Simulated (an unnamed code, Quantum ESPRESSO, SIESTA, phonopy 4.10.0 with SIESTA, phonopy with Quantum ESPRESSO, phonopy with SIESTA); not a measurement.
# ZrC (Fm-3m): converging finite-displacement phonons, part 2 of 2

Which setting is enough for the force constants of ZrC (Fm-3m)?

Quantum ESPRESSO 7.5; DFT PBEsol, plane waves, GBRV ultrasoft pseudopotentials (first level; the others are named where they enter).

So far, highest optical zone-centre mode (no LO-TO term) (cm⁻¹): step 5 (force constants by phonopy, Quantum ESPRESSO PBEsol (own cell)) 442; step 7 (force constants by phonopy, basis TZP) 456; step 10 (from forces to phonons, basis SZ) 488; step 13 (force constants by phonopy, basis SZP) 476; step 16 (force constants by phonopy, basis DZ) 472.

The database entry behind the starting cell differs from later determinations by our own check (an axis about 0.7 % long against later determinations), so it need not match the best structure at ambient conditions.

### Step 17. The two compared: Quantum ESPRESSO PBEsol GBRV ultrasoft 45 (own cell) and SIESTA PBEsol DZ (continued)

Optical modes, paired by symmetry label. Frequencies side by side, by row:

```csv
q (reciprocal lattice),mode,Quantum ESPRESSO PBEsol GBRV ultrasoft 45 (own cell) (cm⁻¹),SIESTA PBEsol DZ (cm⁻¹)
0 0 0,4,442.3,472.2
0 0 0,5,442.3,472.2
0 0 0,6,442.3,472.2
```

The largest difference on the solved modes is 29.9 cm⁻¹, 6.8 % of the first level's highest frequency, on a mode that goes from 442 to 472 cm⁻¹.

### Step 18. Forces on displaced atoms, basis DZP

Strictly confined atomic orbitals (DZP) keep the basis small; forces then carry an error of the basis and a ripple from the real-space grid.

This step: DFT PBEsol, numerical atomic orbitals (DZP), PseudoDojo norm-conserving pseudopotentials converted to PSML (SIESTA 5.4.2).

The input, forces.py:

```python
import os
import numpy as np
from ase.io import read, write
from ase.units import Rydberg
from ase.calculators.siesta import Siesta
from ase.calculators.siesta.parameters import Species
from glob import glob

def calculator(label):
    return Siesta(label='siesta', directory=label, command='mpirun -n 4 siesta < PREFIX.fdf > PREFIX.out', xc='PBEsol', basis_set='DZP',
                  energy_shift=0.002 * Rydberg, mesh_cutoff=800 * Rydberg, spin='non-polarized', pseudo_path=os.path.abspath('pseudo'), symlink_pseudos=True,
                  species=[Species(symbol=e, basis_set='DZP', pseudopotential=e + '.psml') for e in ['Zr', 'C']],
                  fdf_arguments={'kgrid.MonkhorstPack': ['16 0 0 0.0', '0 16 0 0.0', '0 0 16 0.0'], 'SCF.DM.Tolerance': 1e-6, 'MaxSCFIterations': 200, 'SCF.MustConverge': True,
                                 'ElectronicTemperature': '0.1 eV', 'SCF.Mixer.Weight': 0.2, 'SCF.Mixer.History': 8, 'Diag.ParallelOverK': True,
                                 'Grid.CellSampling': ['0.5 0.5 0.0', '0.5 0.0 0.5', '0.0 0.5 0.5']})

forces = []
for name in sorted(glob('POSCAR-*')):
    atoms = read(name, format='vasp')
    atoms.calc = calculator(name.replace('POSCAR', 'disp'))
    forces.append(atoms.get_forces())
    print(name, 'energy', round(atoms.get_potential_energy(), 6), 'eV  largest force', round(float(abs(forces[-1]).max()), 5), 'eV/A', flush=True)
np.save('forces.npy', np.array(forces))
```

The input, POSCAR:

```
Zr C 
 1.0000000000000000
    -2.3341907000000006    0.0000000000000000    2.3341907000000011
     0.0000000000000000    2.3341907000000011    2.3341907000000011
    -2.3341907000000006    2.3341907000000011    0.0000000000000000
 Zr  C  
   1   1
Direct
  0.4999999999999999  0.5000000000000001  0.4999999999999999
  0.0000000000000000  0.0000000000000000 -0.0000000000000000
```

The input, displace.py:

```python
import phonopy
from phonopy.interface.calculator import read_crystal_structure, write_supercells_with_displacements

cell, info = read_crystal_structure('POSCAR', interface_mode='vasp')
ph = phonopy.Phonopy(cell, supercell_matrix=[1, 1, 1], primitive_matrix='P')
ph.generate_displacements(distance=0.02)
write_supercells_with_displacements('vasp', ph.supercell, ph.supercells_with_displacements)
ph.save('phonopy_disp.yaml')
print(len(ph.supercells_with_displacements), 'displaced supercells of', len(ph.supercell), 'atoms')
```

The run is started by

```
> python displace.py
> python forces.py
```

The largest force component is 0.12 eV/Å.

### Step 19. Force constants by phonopy, basis DZP

The input, phonons.py:

```python
import numpy as np
import phonopy

ph = phonopy.load('phonopy_disp.yaml', produce_fc=False, is_nac=False)
f = np.load('forces.npy')
ph.forces = f - f.mean(axis=1, keepdims=True)
ph.produce_force_constants()
ph.symmetrize_force_constants()
ph.run_qpoints([[0, 0, 0]])
print('THz', np.round(ph.qpoints.frequencies[0], 3))
ph.set_irreps([0, 0, 0], degeneracy_tolerance=0.05)
ph.show_irreps()
```

The run is started by

```
> python phonons.py
```

The highest optical mode goes from 442 cm⁻¹ in the first run to 463 cm⁻¹ in the same cell.

### Step 20. The two compared: Quantum ESPRESSO PBEsol GBRV ultrasoft 45 (own cell) and SIESTA PBEsol DZP

Worked out from the results:

```yaml
root_mean_square_difference: 20.74 cm⁻¹
largest_difference: 20.74 cm⁻¹
```

Optical modes, paired by symmetry label. Frequencies side by side, by row:

```csv
q (reciprocal lattice),mode,Quantum ESPRESSO PBEsol GBRV ultrasoft 45 (own cell) (cm⁻¹),SIESTA PBEsol DZP (cm⁻¹)
0 0 0,4,442.3,463
0 0 0,5,442.3,463
0 0 0,6,442.3,463
```

The largest difference on the solved modes is 20.7 cm⁻¹, 4.7 % of the first level's highest frequency, on a mode that goes from 442 to 463 cm⁻¹.

### Step 21. All levels side by side

Results are set side by side.

Optical modes at the zone centre, no LO-TO term. Levels:

```csv
level,volume (Å³/atom),highest (cm⁻¹),median (cm⁻¹),lowest optical (cm⁻¹),imaginary modes
Quantum ESPRESSO PBEsol GBRV ultrasoft 45 (own cell),12.72,442.3,442.3,442.3,0
SIESTA PBEsol TZP,12.72,455.9,455.9,455.9,0
SIESTA PBEsol SZ,12.72,488.3,488.3,488.3,0
SIESTA PBEsol SZP,12.72,475.5,475.5,475.5,0
SIESTA PBEsol DZ,12.72,472.2,472.2,472.2,0
SIESTA PBEsol DZP,12.72,463,463,463,0
```

The highest mode spans 442.3 to 488.3 cm⁻¹ over the rows.

### Step 22. Outcome

| Item | Value |
| --- | --- |
| space group after relaxation | Fm-3m |
| highest and lowest optical mode, Quantum ESPRESSO PBEsol GBRV ultrasoft 45 (own cell) | 442 and 442 cm⁻¹ |
| highest and lowest optical mode, SIESTA PBEsol TZP | 456 and 456 cm⁻¹ |
| highest and lowest optical mode, SIESTA PBEsol SZ | 488 and 488 cm⁻¹ |
| highest and lowest optical mode, SIESTA PBEsol SZP | 476 and 476 cm⁻¹ |
| highest and lowest optical mode, SIESTA PBEsol DZ | 472 and 472 cm⁻¹ |
| highest and lowest optical mode, SIESTA PBEsol DZP | 463 and 463 cm⁻¹ |
| highest optical zone-centre mode (no LO-TO term) (first level) | 442.3 cm⁻¹ |

No other member holds the modes within 4 cm⁻¹ of SIESTA PBEsol TZP; the nearest moves one by 7.1 cm⁻¹, so the series doesn't show convergence. Against the plane-wave reference SIESTA PBEsol TZP misses by 3.1 % of its highest frequency (root mean square), an offset that the series doesn't resolve (program, basis, potentials). With Quantum ESPRESSO PBEsol the optical modes of ZrC at the zone centre lie at 442 cm⁻¹, so it is stable at Γ. No row of the table has an imaginary mode at the zone centre; other wavevectors were not solved. All members share one cell. These are harmonic frequencies at zero temperature: anharmonic shifts and linewidths and thermal expansion are left out. In a metal the frequencies hang on the k mesh and the smearing, most of all near Kohn anomalies. The unnamed code's run uses PAW files made for PBE under another functional. The electrons are smeared by 0.1 eV in the forces, which acts like an electron temperature; in a metal or semimetal, modes can move by several per cent with it and with the k mesh.

[Host names and launcher messages were left out of these logs when they were recorded.]

[Logs are printed without paths, hosts, clocks, repeated set-up lines and the standing remarks that a program may print on its own settings, such as how far it seeks lower states.]

[Hosts, paths, dates, database ids (printed as entryN), source tags and the programs' standing remarks are cut or masked in the printed files.]
